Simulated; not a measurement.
# Ge2Sb2Te5 (P-3m1): G0W0 levels on several kinds of atomic data

Wanted: the error that frozen cores and pseudisation leave in GW for Ge2Sb2Te5 (P-3m1).

Method: G0W0 on PBE, plane waves, several kinds of atomic data.

Most raw output is cut from this account.

## 1. The starting structure

The structure is trigonal, space group P-3m1 (No. 164). Conventional cell: a = 4.294 Å, b = 4.294 Å, c = 17.101 Å, α = 90.00°, β = 90.00°, γ = 120.00°. Ge has 6 Te at 3.00 to 3.04 Å nearest. Sb has 6 Te at 3.01 to 3.20 Å nearest. Nearest to Te lie 6 Ge at 3.04 Å. Nearest to Te lie 3 Ge at 3.00 Å and 3 Sb at 3.20 Å. Te has 3 Sb at 3.01 Å nearest. Farther neighbours and most contacts between anions are not listed.

The cell and positions are those that the Materials Project relaxed with its own functionals (PBE, PBE+U or r2SCAN), kept fixed. Spin-orbit coupling is left out unless a step names it.

## 2. PAW set soft_1 data

Now the one-shot GW correction: screening in the RPA, then the self-energy of the levels asked for. This step takes PAW set soft_1 files.

This step: G0W0 on PBE, plane waves, PAW; PAW set soft_1.

The input, input.yaml:

```yaml
crystal:
  lattice:
    - [4.2940644248, 0.0, 0.0]
    - [-2.1470322124, 3.7187688774, 0.0]
    - [0.0, 0.0, 17.101346]
  atoms:
    - { symbol: Ge, position: [0.33333333, 0.66666667, 0.897105] }
    - { symbol: Ge, position: [0.66666667, 0.33333333, 0.102895] }
    - { symbol: Sb, position: [0.0, 0.0, 0.679932] }
    - { symbol: Sb, position: [0.0, 0.0, 0.320068] }
    - { symbol: Te, position: [0.0, 0.0, 0.0] }
    - { symbol: Te, position: [0.66666667, 0.33333333, 0.798458] }
    - { symbol: Te, position: [0.33333333, 0.66666667, 0.201542] }
    - { symbol: Te, position: [0.33333333, 0.66666667, 0.580108] }
    - { symbol: Te, position: [0.66666667, 0.33333333, 0.419892] }
kpoints:
  mp_grid: { grid: [3, 3, 1] }
hamiltonian:
  xc: pbe
  pseudopotentials: { kind: paw, paw: { folder: soft_1 } }
scf:
  occupations: { method: fixed }
gw:
  n_empty_bands: 1027
  ecut_chi: 140.0
  qp_bands: [v6, c3]
  qp_kpoints: [[0, 0, 0]]
  screening: { model: contour_deformation }
```

The run is started by

```console
$ dft run input.yaml --threads 2 --pin off --max-ram 92160MiB --backend cuda --events-out ev --progress --plain --runs-dir out --devices 1 --max-vram 13GiB
```

The job ended after 19 s (1 × NVIDIA H100 80GB HBM3 (shared by 6 runs) with 2 threads of AMD EPYC 7R13 (Zen 3), shared host; peak memory 1.9 GiB; 17 s of CPU time).

Numbers from this step:

```yaml
bands_summed: 1096
rpa_eps_infinity_on_this_mesh_eigenvalues: 79.03, 618.5, 618.5
plane_waves_in_the_screening_matrix: 999
q_points_in_the_mesh: 9
least_direct_g0w0_gap_on_the_computed_points: 0.3447 eV
```

## 3. Hard PAW data

This step: G0W0 on PBE, plane waves, PAW.

input.yaml, as its differences from that of step 2:

```diff
@@ -19,3 +19,3 @@
   xc: pbe
-  pseudopotentials: { kind: paw, paw: { folder: soft_1 } }
+  pseudopotentials: { kind: paw, source: dft }
 scf:
```

Elapsed: 27 s, on 1 × NVIDIA H100 80GB HBM3 (shared by 6 runs) with 2 threads; peak memory 3 GiB.

Numbers from this step:

```
bands summed                                 : 1102
RPA ε∞ on this mesh (eigenvalues)            : 79.06, 617.4, 617.4
plane waves in the screening matrix          : 999
q-points in the mesh                         : 9
least direct G0W0 gap on the computed points : 0.3554 eV
```

## 4. Norm-conserving data

This step: G0W0 on PBE, plane waves, norm-conserving pseudopotentials.

input.yaml, as its differences from that of step 3:

```diff
@@ -19,3 +19,3 @@
   xc: pbe
-  pseudopotentials: { kind: paw, source: dft }
+  pseudopotentials: { kind: nc }
 scf:
```

Wall time 22 s (1 × NVIDIA H100 80GB HBM3 (shared by 6 runs) with 2 threads); peak memory 3.6 GiB.

This step gave:

```
bands summed                                 : 1096
RPA ε∞ on this mesh (eigenvalues)            : 80.02, 623.2, 623.2
plane waves in the screening matrix          : 999
least direct G0W0 gap on the computed points : 0.3260 eV
```

## 5. The levels at Γ

PBE levels at Γ, in eV from the top filled level at Γ, which need not be the valence top:

| band | PAW set soft_1 | hard PAW | norm-conserving |
| --- | --- | --- | --- |
| v6 | -1.576 | -1.576 | -1.576 |
| v5 | -1.276 | -1.276 | -1.277 |
| v4 | -1.276 | -1.276 | -1.277 |
| v3 | -1.135 | -1.135 | -1.142 |
| v2 | -0.846 | -0.845 | -0.848 |
| v1 | 0.000 | 0.000 | 0.000 |
| c1 | 0.273 | 0.273 | 0.272 |
| c2 | 0.273 | 0.273 | 0.272 |
| c3 | 0.321 | 0.321 | 0.318 |

G0W0 levels at Γ, in eV from the top filled level at Γ, which need not be the valence top:

```csv
band,PAW set soft_1,hard PAW,norm-conserving
v6,-1.663,-1.664,-1.671
v5,-1.370,-1.373,-1.377
v4,-1.370,-1.373,-1.377
v3,-1.106,-1.103,-1.119
v2,-0.843,-0.833,-0.849
v1,0.000,0.000,0.000
c1,0.345,0.355,0.326
c2,0.345,0.355,0.326
c3,0.409,0.420,0.388
```

Times are wall times on 1 × NVIDIA H100 80GB HBM3 (shared by 6 runs) with 2 threads of AMD EPYC 7R13 (Zen 3), shared host, good to a factor of about two.

```
           data  cutoff (eV)  plane waves  electrons  time  host memory (GiB)
 PAW set soft_1          420         5295      138.0  19 s                1.9
       hard PAW          820        14497      150.0  27 s                3.0
norm-conserving         1120        23199      138.0  22 s                3.6
```

## 6. Outcome

```
PAW set soft_1  : direct gap at Γ 0.34 eV (start 0.27 eV)
hard PAW        : direct gap at Γ 0.36 eV (start 0.27 eV)
norm-conserving : direct gap at Γ 0.33 eV (start 0.27 eV)
settings        : 3×3×1 mesh, 1027 empty bands, screening to 140 eV
```

Against the hard PAW run, the direct G0W0 gap at Γ differs by −0.01 eV (PAW set soft_1) and −0.03 eV (norm-conserving), and the starting gap by −0.0003 and −0.001 eV. The largest difference in any level is −0.03 eV, for c3 on norm-conserving data. All runs share mesh, empty bands and screening cutoff, which are modest; harder data converge more slowly in bands, so part of the differences is basis error. On this mesh the RPA ε∞ passes 90, more than nearly any semiconductor shows; a coarse mesh does this where one point with a narrow direct gap carries much weight. The screening is then too strong, and the G0W0 gap should not be taken as the material's. The many-body steps are scalar-relativistic: spin-orbit coupling is not in them.

[Paths, hosts, dates, memory and timing lines, banners, echoed tables and standing remarks are left out of the program output.]

[Logs are printed without paths, hosts, clocks, repeated set-up lines and the standing remarks that a program may print on its own settings, such as how far it seeks lower states.]

[Runs of the session that timed out or met a known fault of the program may be left out.]

[Cells called generated may have been cut or substituted from an entry of the Crystallography Open Database or the Materials Project.]

[Hosts, paths, dates, database ids (printed as entryN), source tags and the programs' standing remarks are cut or masked in the printed files.]
